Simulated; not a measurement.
# C_O in MgO (Fm-3m), charge 0

How does the lattice of MgO (Fm-3m) respond to C_O at charge 0, and which states lie at the filling edge? The model is a cell of 54 host atoms with 1 O taken out and 1 C put in.

Program: an electronic-structure code. Level of theory: plane-wave PAW DFT, r2SCAN; relaxation and single points of a defect supercell. Results are calculated unless marked as measured.

## Step 1: The structure

The cell holds 54 atoms: 27 Mg, 26 O and 1 C. Cell: a = 8.925 Å, b = 8.925 Å, c = 8.925 Å, α = 60.0°, β = 60.0°, γ = 60.0°. It derives from MgO (space group Fm-3m). Nearest the centre at fractional (0.500, 0.500, 0.500): C28 at 0.00 Å, Mg51 at 2.10 Å, Mg47 at 2.10 Å, Mg35 at 2.10 Å, Mg45 at 2.10 Å, Mg29 at 2.10 Å, Mg33 at 2.10 Å, O30 at 2.98 Å.

Coordinates:

```xyz
54
Lattice="0.0000 6.3112 6.3112 6.3112 0.0000 6.3112 6.3112 6.3112 0.0000" Properties=species:S:1:pos:R:3 pbc="T T T"
Mg    0.0000    0.0000    0.0000
O     2.1037    2.1037    2.1037
Mg    2.1037    2.1037    0.0000
O     4.2075    4.2075    2.1037
Mg    4.2075    4.2075    0.0000
O     6.3112    6.3112    2.1037
Mg    2.1037    0.0000    2.1037
O     4.2075    2.1037    4.2075
Mg    4.2075    2.1037    2.1037
O     6.3112    4.2075    4.2075
Mg    6.3112    4.2075    2.1037
O     8.4150    6.3112    4.2075
Mg    4.2075    0.0000    4.2075
O     6.3112    2.1037    6.3112
Mg    6.3112    2.1037    4.2075
O     8.4150    4.2075    6.3112
Mg    8.4150    4.2075    4.2075
O    10.5187    6.3112    6.3112
Mg    0.0000    2.1037    2.1037
O     2.1037    4.2075    4.2075
Mg    2.1037    4.2075    2.1037
O     4.2075    6.3112    4.2075
Mg    4.2075    6.3112    2.1037
O     6.3112    8.4150    4.2075
Mg    2.1037    2.1037    4.2075
O     4.2075    4.2075    6.3112
Mg    4.2075    4.2075    4.2075
C     6.3112    6.3112    6.3112
Mg    6.3112    6.3112    4.2075
O     8.4150    8.4150    6.3112
Mg    4.2075    2.1037    6.3112
O     6.3112    4.2075    8.4150
Mg    6.3112    4.2075    6.3112
O     8.4150    6.3112    8.4150
Mg    8.4150    6.3112    6.3112
O    10.5187    8.4150    8.4150
Mg    0.0000    4.2075    4.2075
O     2.1037    6.3112    6.3112
Mg    2.1037    6.3112    4.2075
O     4.2075    8.4150    6.3112
Mg    4.2075    8.4150    4.2075
O     6.3112   10.5187    6.3112
Mg    2.1037    4.2075    6.3112
O     4.2075    6.3112    8.4150
Mg    4.2075    6.3112    6.3112
O     6.3112    8.4150    8.4150
Mg    6.3112    8.4150    6.3112
O     8.4150   10.5187    8.4150
Mg    4.2075    4.2075    8.4150
O     6.3112    6.3112   10.5187
Mg    6.3112    6.3112    8.4150
O     8.4150    8.4150   10.5187
Mg    8.4150    8.4150    8.4150
O    10.5187   10.5187   10.5187
```

Known beforehand: the electronic dielectric constant, 3.24, and the static one, 10.37, from a response run on this crystal (DFPT, PBEsol) at that run's own cell.

The cell's shortest repeat is 8.9 Å.

## Step 2: Geometry, r2SCAN

Random displacements of about 0.05 Å break the site symmetry at the start, so that the relaxation can reach a distorted minimum if there is one. Forces are taken at one point at (¼, ¼, ¼).

Input file q0.relax/input.yaml:

```yaml
crystal:
  lattice:
    - [0.0, 2.10374764, 2.10374764]
    - [2.10374764, 0.0, 2.10374764]
    - [2.10374764, 2.10374764, 0.0]
  atoms:
    - { symbol: Mg, position: [0.0, 0.0, 0.0] }
    - { symbol: O, position: [0.5, 0.5, 0.5] }
  supercell: [3, 3, 3]
  defects: [{ substitution: { at: 27, symbol: C } }]
basis:
  ecutwfc: 500
  xc_grid: 2
hamiltonian:
  xc: r2scan
  pseudopotentials: { kind: paw, paw: { folder: soft_1 } }
kpoints:
  mp_grid: { grid: [1, 1, 1], shift: [0.25, 0.25, 0.25] }
scf:
  occupations: { method: fixed }
  max_iter: 80
output:
  forces: true
  charged_corrections: { epsilon: 3.24, static_epsilon: 10.37 }
relax:
  f_tol: 0.02
  max_steps: 80
  random_displacement: { amplitude: 0.05, seed: 6731 }
checkpoint:
  write: "../q0.relax.run"
  compress: false
  write_wavefunctions: true
  write_every: 100000
```

Launch:

```sh
$ dft run input.yaml --threads 4 --pin off --max-ram 15073MiB --backend cpu --events-out ev --progress --plain --runs-dir out
```

Numbers of over 12 decimals in the logs are rounded to 6 here.

The log of the run:

```text
[... repeated set-up lines and file paths are left out, and long positions are rounded to six places ...]
Engine: dft, aarch64-unknown-linux-gnu
Pseudopotentials: kind: paw
Pseudopotential: Mg, paw, valence charge 10, recommended cutoff 500 eV (meta_gga), soft_1/Mg.paw
Pseudopotential: O, paw, valence charge 6, recommended cutoff 500 eV (meta_gga), soft_1/O.paw
Pseudopotential: C, paw, valence charge 4, recommended cutoff 500 eV (meta_gga), soft_1/C.paw
Functional definition: r2SCAN
  parameter k0 = 0.174
  parameter k1 = 0.065
  parameter a1 = 4.9479
  exchange = r2scan_x(k0 = k0, k1 = k1, a1 = a1)
  correlation = r2scan_c
Crystal: 54 atoms, lattice volume = 502.776 Å³
Basis set: ecut = 500 eV, 12675 PW (Γ), exchange–correlation on 144×144×144 points (8 copies of the dense FFT grid, shifted against one another)
Bands: 269, of which v1, the nominal top of the filled ones, is band 215 counted from 1 (214 counted from 0)
Symmetry: 1 space group operations
k-points: 1
Non-local potential: Mg, projectors of the file, l = 0: 3, l = 1: 2, l = 2: 1
Non-local potential: O, projectors of the file, l = 0: 2, l = 1: 2, l = 2: 1
Non-local potential: C, projectors of the file, l = 0: 2, l = 1: 2, l = 2: 1
PAW form: soft (Blöchl's): semilocal exchange-correlation on the pseudo side does not see the compensation charge
PAW frozen core: Mg, regenerated for the run's functional (the file was generated under x = pbe(κ = 0.804, μ = 0.219515), c = pbe(β = 0.066725))
PAW frozen core: O, regenerated for the run's functional (the file was generated under x = pbe(κ = 0.804, μ = 0.219515), c = pbe(β = 0.066725))
PAW frozen core: C, regenerated for the run's functional (the file was generated under x = pbe(κ = 0.804, μ = 0.219515), c = pbe(β = 0.066725))
PAW one-centre angular grid: Mg, 302 points (default); XC on 224 Gauss nodes
PAW one-centre angular grid: O, 302 points (default); XC on 160 Gauss nodes
PAW one-centre angular grid: C, 302 points (default); XC on 219 of its mesh's 2255 points in the sphere
Initial density: superposition of atomic densities (chi_scale 0.1, normalization cell, long waves kept (reshape's long-wave potential 0.29 eV rms))
Initial wavefunctions: pseudopotential atomic-orbital guess
Functional: x = r2scan, c = r2scan; τ floored in thin density (d = 2e-4 eV/Å³)
SCF iter   1: F=—  HF=-67122.162763 eV  |F-HF|=—  |Δ(HF+E_count)|=         —  Δρ=9.35e-2  dr2=5.56e1  dr2_τ=2.84e0  ethr=3.10e-3  ⟨swp⟩=5.0  Hψ=770  notcnv=0  defer=52
preconditioner: auto → Resta (q_TF=auto, 2.658 Å⁻¹)  ε∞=3.1  [insulator: Δε(μ)=0.052 eV  Ē_g=16.898 eV  n_scr=168 (ndim 8)  ℏωp=24.2 eV  f_vac=0.000  ε∞_Penn≈3.1]
SCF iter   2: F=—  HF=-67124.211672 eV  |F-HF|=—  |Δ(HF+E_count)|=    2.05e0  Δρ=5.09e-2  dr2=1.05e1  dr2_τ=1.51e0  ethr=3.10e-3  ⟨swp⟩=3.0  Hψ=481  notcnv=0  defer=52
SCF iter   3: F=—  HF=-67125.866189 eV  |F-HF|=—  |Δ(HF+E_count)|=    1.65e0  Δρ=3.49e-2  dr2=4.19e0  dr2_τ=2.22e-1  ethr=2.45e-3  ⟨swp⟩=2.0  Hψ=371  notcnv=0  defer=52
SCF iter   4: F=—  HF=-67126.857532 eV  |F-HF|=—  |Δ(HF+E_count)|=   9.91e-1  Δρ=2.64e-2  dr2=2.45e0  dr2_τ=1.48e-1  ethr=9.75e-4  ⟨swp⟩=2.0  Hψ=370  notcnv=0  defer=52
SCF iter   5: F=—  HF=-67127.213469 eV  |F-HF|=—  |Δ(HF+E_count)|=   3.56e-1  Δρ=2.92e-2  dr2=2.89e0  dr2_τ=6.83e-2  ethr=5.69e-4  ⟨swp⟩=2.0  Hψ=307  notcnv=0  defer=52
SCF iter   6: F=—  HF=-67127.051750 eV  |F-HF|=—  |Δ(HF+E_count)|=   1.62e-1  Δρ=1.77e-2  dr2=1.11e0  dr2_τ=2.81e-2  ethr=5.69e-4  ⟨swp⟩=2.0  Hψ=288  notcnv=0  defer=48
SCF iter   7: F=—  HF=-67127.143069 eV  |F-HF|=—  |Δ(HF+E_count)|=   9.13e-2  Δρ=2.18e-2  dr2=1.62e0  dr2_τ=3.92e-2  ethr=2.58e-4  ⟨swp⟩=2.0  Hψ=307  notcnv=0  defer=52
SCF iter   8: F=—  HF=-67127.113486 eV  |F-HF|=—  |Δ(HF+E_count)|=   2.96e-2  Δρ=2.09e-2  dr2=1.47e0  dr2_τ=2.46e-2  ethr=2.58e-4  ⟨swp⟩=2.0  Hψ=225  notcnv=0  defer=46
SCF iter   9: F=—  HF=-67127.089552 eV  |F-HF|=—  |Δ(HF+E_count)|=   2.39e-2  Δρ=1.94e-2  dr2=1.31e0  dr2_τ=2.25e-2  ethr=2.58e-4  ⟨swp⟩=2.0  Hψ=225  notcnv=0  defer=45
[...]
SCF iter  74: F=—  HF=-67127.058667 eV  |F-HF|=—  |Δ(HF+E_count)|=   3.53e-4  Δρ=1.21e-2  dr2=5.05e-1  dr2_τ=1.88e-2  ethr=8.65e-5  ⟨swp⟩=2.0  Hψ=225  notcnv=0  defer=45
SCF iter  75: F=—  HF=-67127.059386 eV  |F-HF|=—  |Δ(HF+E_count)|=   7.18e-4  Δρ=1.79e-2  dr2=1.11e0  dr2_τ=3.89e-2  ethr=8.65e-5  ⟨swp⟩=2.0  Hψ=225  notcnv=0  defer=45
SCF iter  76: F=—  HF=-67127.058613 eV  |F-HF|=—  |Δ(HF+E_count)|=   7.72e-4  Δρ=1.19e-2  dr2=4.90e-1  dr2_τ=1.84e-2  ethr=8.65e-5  ⟨swp⟩=2.0  Hψ=225  notcnv=0  defer=45
SCF iter  77: F=—  HF=-67127.059039 eV  |F-HF|=—  |Δ(HF+E_count)|=   4.25e-4  Δρ=1.78e-2  dr2=1.10e0  dr2_τ=3.77e-2  ethr=8.65e-5  ⟨swp⟩=2.0  Hψ=225  notcnv=0  defer=45
SCF iter  78: F=—  HF=-67127.059230 eV  |F-HF|=—  |Δ(HF+E_count)|=   1.92e-4  Δρ=1.20e-2  dr2=4.99e-1  dr2_τ=1.83e-2  ethr=8.65e-5  ⟨swp⟩=1.0  Hψ=498  notcnv=0
SCF iter  79: F=—  HF=-67127.059614 eV  |F-HF|=—  |Δ(HF+E_count)|=   3.83e-4  Δρ=1.77e-2  dr2=1.09e0  dr2_τ=3.74e-2  ethr=8.65e-5  ⟨swp⟩=1.0  Hψ=498  notcnv=0
SCF iter  80: F=—  HF=-67127.059212 eV  |F-HF|=—  |Δ(HF+E_count)|=   4.02e-4  Δρ=1.20e-2  dr2=5.01e-1  dr2_τ=1.83e-2  ethr=8.65e-5  ⟨swp⟩=1.0  Hψ=498  notcnv=0
Error: did not converge after 80 iterations: dr2 = 5.01e-1 (threshold 1.00e-5), under the density mixer `msr1`, which `scf.mixing.algorithm: auto` chose by the deck's other keys (type `scf.mixing.algorithm: msr1` to keep it); [...]
```

Elapsed: 70 s, on 4 threads of Arm Neoverse V1, shared host; peak memory 1.3 GiB.

Residual by cycle:

cycle, log10 residual and a bar from the least value:
```
        1        1.7 ##############################
        8        0.2 #######
       15       -0.2 #
       23       -0.1 ###
       30       -0.3 #
       37       -0.1 ####
       44       -0.2 ##
       51       -0.1 ###
       58       -0.3 
       66       -0.3 
       73        0.0 #####
       80       -0.3
```

No converged result was reached; the numbers in the log don't describe the system.

After 80 cycles the residual stands at 0.50, against 0.96 at cycle 41 and a least value of 0.37. The cap of 80 cycles in the input ended the loop.

The program's message: “Error: did not converge after 80 iterations: dr2 = 5.01e-1 (threshold 1.00e-5), under the density mixer `msr1`, which `scf.mixing.algorithm: auto` chose by the deck's other keys (type `scf.mixing.algo …”

## Step 3: Relaxation

Each atom starts 0.05 Å or so off its site in a random direction: a symmetric start keeps its symmetry, and would miss off-centre moves and Jahn–Teller distortions. Forces are taken at one point at (¼, ¼, ¼).

Run again with a Fermi–Dirac width of 0.01 eV in place of fixed occupations.

q0.relax_smeared/input.yaml, as its differences from q0.relax/input.yaml of step 2:

```diff
@@ -19,3 +19,3 @@
 scf:
-  occupations: { method: fixed }
+  occupations: { method: fermi_dirac, width: 0.01 }
   max_iter: 80
@@ -29,3 +29,3 @@
 checkpoint:
-  write: "../q0.relax.run"
+  write: "../q0.relax_smeared.run"
   compress: false
```

The log of the run:

```text
[...]
Crystal: 54 atoms, lattice volume = 502.776 Å³
Basis set: ecut = 500 eV, 12675 PW (Γ), exchange–correlation on 144×144×144 points (8 copies of the dense FFT grid, shifted against one another)
Bands: 269, of which v1, the nominal top of the filled ones, is band 215 counted from 1 (214 counted from 0)
Symmetry: 1 space group operations
k-points: 1
[...]
SCF iter   1: F=—  HF=-67122.145317 eV  |F-HF|=—  |Δ(HF+E_count)|=         —  Δρ=9.33e-2  dr2=5.55e1  dr2_τ=2.85e0  ethr=3.10e-3  ⟨swp⟩=6.0  Hψ=1008  notcnv=0  defer=13
[...]
SCF iter  17: F=-67127.089269 eV  HF=-67127.089270 eV  |F-HF|=1.16e-6  |Δ(HF+E_count)|=   2.29e-7  Δρ=3.31e-5  dr2=3.56e-6  dr2_τ=2.19e-7  ethr=2.33e-9  ⟨swp⟩=2.0  Hψ=781  notcnv=0
SCF 1 converged in 17 iterations: F = -67127.089269 eV  dr2 = 3.56e-6
[...]
relax step   1: F+E_penalty+E_count = -67127.08926932 eV  Δ(F+E_penalty+E_count) = +0.000e0 eV  max|allowed force component| = 1.891e0 eV/Å  Δτ_max = 0.0000 Å  (17 SCF iters, dr2 threshold 1.00e-5 eV, accepted)
[... the SCF cycles and remarks between the steps are left out from here to the last step ...]
relax step   2: F+E_penalty+E_count = -67127.76918672 eV  Δ(F+E_penalty+E_count) = -6.799e-1 eV  max|allowed force component| = 8.436e-1 eV/Å  Δτ_max = 0.0663 Å  (13 SCF iters, dr2 threshold 1.00e-4 eV, accepted)
relax step   3: F+E_penalty+E_count = -67126.86166154 eV  Δ(F+E_penalty+E_count) = +9.075e-1 eV  max|allowed force component| = 1.197e0 eV/Å  Δτ_max = 0.2000 Å  (11 SCF iters, dr2 threshold 4.45e-5 eV, rejected (line search))
relax step   4: F+E_penalty+E_count = -67128.09902777 eV  Δ(F+E_penalty+E_count) = -3.298e-1 eV  max|allowed force component| = 1.521e-1 eV/Å  Δτ_max = 0.0588 Å  (21 SCF iters, accepted)
relax step   5: F+E_penalty+E_count = -67128.08680545 eV  Δ(F+E_penalty+E_count) = +1.222e-2 eV  max|allowed force component| = 1.820e-1 eV/Å  Δτ_max = 0.0397 Å  (13 SCF iters, dr2 threshold 1.45e-6 eV, rejected (line search))
relax step   6: F+E_penalty+E_count = -67128.11561341 eV  Δ(F+E_penalty+E_count) = -1.659e-2 eV  max|allowed force component| = 4.267e-2 eV/Å  Δτ_max = 0.0170 Å  (16 SCF iters, accepted)
SCF iter   1: F=—  HF=-67128.116765 eV  |F-HF|=—  |Δ(HF+E_count)|=         —  Δρ=2.89e-3  dr2=2.93e-2  dr2_τ=3.62e-3  ethr=8.02e-5  ⟨swp⟩=5.0  Hψ=538  notcnv=0  defer=35
[...]
SCF iter  13: F=-67128.116960 eV  HF=-67128.116960 eV  |F-HF|=2.02e-8  |Δ(HF+E_count)|=   1.29e-8  Δρ=3.88e-6  dr2=5.21e-8  dr2_τ=4.25e-10  ethr=2.33e-11  ⟨swp⟩=2.0  Hψ=713  notcnv=0
SCF 7 converged in 13 iterations: F = -67128.116960 eV  dr2 = 5.21e-8
relax step   7: F+E_penalty+E_count = -67128.11695952 eV  Δ(F+E_penalty+E_count) = -1.346e-3 eV  max|allowed force component| = 1.521e-2 eV/Å  Δτ_max = 0.0058 Å  (13 SCF iters, accepted)
NSCF: frozen V_eff on 1 k-points
the band table was solved once a step of the walk had ended and its energy, with any forces and stress, was formed, with the checks that follow a solve (1007 applications of the Hamiltonian). They found nothing against the state; [...]
iter 1 solved again at ethr=1.22e-11 eV; its pass at ethr=3.10e-3 eV (dr2=5.23e-8 eV) is discarded
[...]
SCF iter   3: F=-67128.116960 eV  HF=-67128.116960 eV  |F-HF|=1.21e-9  |Δ(HF+E_count)|=   3.81e-9  Δρ=2.87e-7  dr2=1.72e-9  dr2_τ=1.17e-11  ethr=1.21e-11  ⟨swp⟩=2.0  Hψ=580  notcnv=0
SCF 8 converged in 3 iterations: F = -67128.116960 eV  dr2 = 1.72e-9
[...]
SCF converged after 3 iterations
Free energy (F): -67128.116960 eV
[...]
Internal energy: -67128.089279 eV  (E = F + TS)
E sigma→0 (E₀):  -67128.103119 eV
Entropy (-TS):   -0.027680 eV (-0.513 meV/atom)
Fermi energy:    9.552631 eV
[...]
--- Forces (eV/Å), atoms counted from 1 ---
  atom   1  Mg    -0.00298509    -0.00048307    -0.00407634
  atom   2  O      0.00606239     0.00671221    -0.00248132
  [... 9 atoms left out ...]
  atom  12  O     -0.00212725    -0.00295970    -0.00498146
  [... 15 atoms left out ...]
  atom  28  C     -0.00008054     0.00666277     0.00146236
  atom  29  Mg    -0.00213088     0.00690292    -0.00039132
  atom  30  O     -0.00686901    -0.00256587     0.00699975
  [... 1 atom left out ...]
  atom  32  O     -0.00007768    -0.00491053     0.00524776
  atom  33  Mg    -0.00012164     0.00017605     0.00888760
  [... 1 atom left out ...]
  atom  35  Mg     0.00313869    -0.00991314    -0.00189438
  [... 9 atoms left out ...]
  atom  45  Mg    -0.00357323     0.01439019     0.00173004
  [... 1 atom left out ...]
  atom  47  Mg    -0.00820382    -0.00630013    -0.00797233
  [... 3 atoms left out ...]
  atom  51  Mg     0.00444827    -0.00945853    -0.01601832
  [... 3 atoms left out ...]
  max |Σ_I F_I| component: 4.45e-2 eV/Å
--- Band table (eV) ---
[...]
--- Relaxed structure (7 steps of the walk, 5 accepted, 0 SCFs on fresh bases) ---
  F+E_penalty+E_count = -67128.11695952 eV   max|allowed force component| = 1.521e-2 eV/Å
  atoms:
    - { symbol: Mg, position: [-0.000431, -0.000637, 0.001080] }
    - { symbol: O, position: [0.166001, 0.165445, 0.167389] }
    [... 9 atoms left out ...]
    - { symbol: O, position: [0.165077, 0.499312, 0.835646] }
    [... 15 atoms left out ...]
    - { symbol: C, position: [0.499592, 0.499367, 0.500993] }
    - { symbol: Mg, position: [0.327925, 0.328692, 0.667445] }
    - { symbol: O, position: [0.500020, 0.499752, 0.839393] }
    [... 1 atom left out ...]
    - { symbol: O, position: [0.499635, 0.833139, 0.167115] }
    - { symbol: Mg, position: [0.328288, 0.665246, 0.329933] }
    [... 1 atom left out ...]
    - { symbol: Mg, position: [0.333381, 0.669839, 0.672728] }
    [... 9 atoms left out ...]
    - { symbol: Mg, position: [0.665733, 0.328790, 0.329397] }
    [... 1 atom left out ...]
    - { symbol: Mg, position: [0.670808, 0.333420, 0.672320] }
    [... 3 atoms left out ...]
    - { symbol: Mg, position: [0.671405, 0.669944, 0.334646] }
    [... 3 atoms left out ...]
```

Run time: 2.4 min. Hardware: 4 threads; peak memory 1.5 GiB; 9.1 min of CPU time.

The steps of the relaxation:

```
step  energy less that of the first step (eV)  largest force component (eV/Å)
   1                                   0.0000                          1.8913
   2                                  -0.6799                          0.8436
   3                                   0.2276                          1.1972
   4                                  -1.0098                          0.1521
   5                                  -0.9975                          0.1820
   6                                  -1.0263                          0.0427
   7                                  -1.0277                          0.0152
```

Relaxation steps 3, 5 were tried and not accepted.

The atoms that moved most (Å, from the sites as typed, ahead of the random displacement, the mean shift of all atoms taken out):

```
atom      dx      dy      dz  length
Mg47   0.034   0.058   0.034   0.075
Mg33  -0.033  -0.057  -0.034   0.074
Mg51   0.027   0.034   0.058   0.072
Mg45  -0.056  -0.035  -0.028   0.071
Mg35   0.056   0.034   0.027   0.071
Mg29  -0.027  -0.033  -0.056   0.071
 O26  -0.035  -0.035  -0.006   0.050
 O46   0.006   0.035   0.034   0.049
```

The largest force component ends at 0.0152 eV/Å, within the tolerance of 0.02 eV/Å. The energy fell by 1.03 eV, counted from the randomly displaced start.

Neighbours of C28 at the end:

```
atom  distance (Å)
Mg45         2.160
Mg35         2.160
Mg29         2.161
Mg33         2.161
Mg51         2.161
Mg47         2.162
 O32         2.980
 O16         2.980
 O40         2.981
 O24         2.981
 O44         2.986
 O12         2.986
 O34         3.020
 O22         3.021
 O10         3.023
 O46         3.024
```

(Continued in part 2 of 2.)

[Logs are printed without paths, hosts, clocks, repeated set-up lines and the standing remarks that a program may print on its own settings, such as how far it seeks lower states.]

[Hosts, paths, dates, database ids (printed as entryN), source tags and the programs' standing remarks are cut or masked in the printed files.]

[A defect's name tells the site on which it was built; relaxed atoms can leave that site.]

[For some hosts the program warned that the k-mesh of the response run may be too coarse for force constants and the static dielectric constant; such warnings are not shown here.]
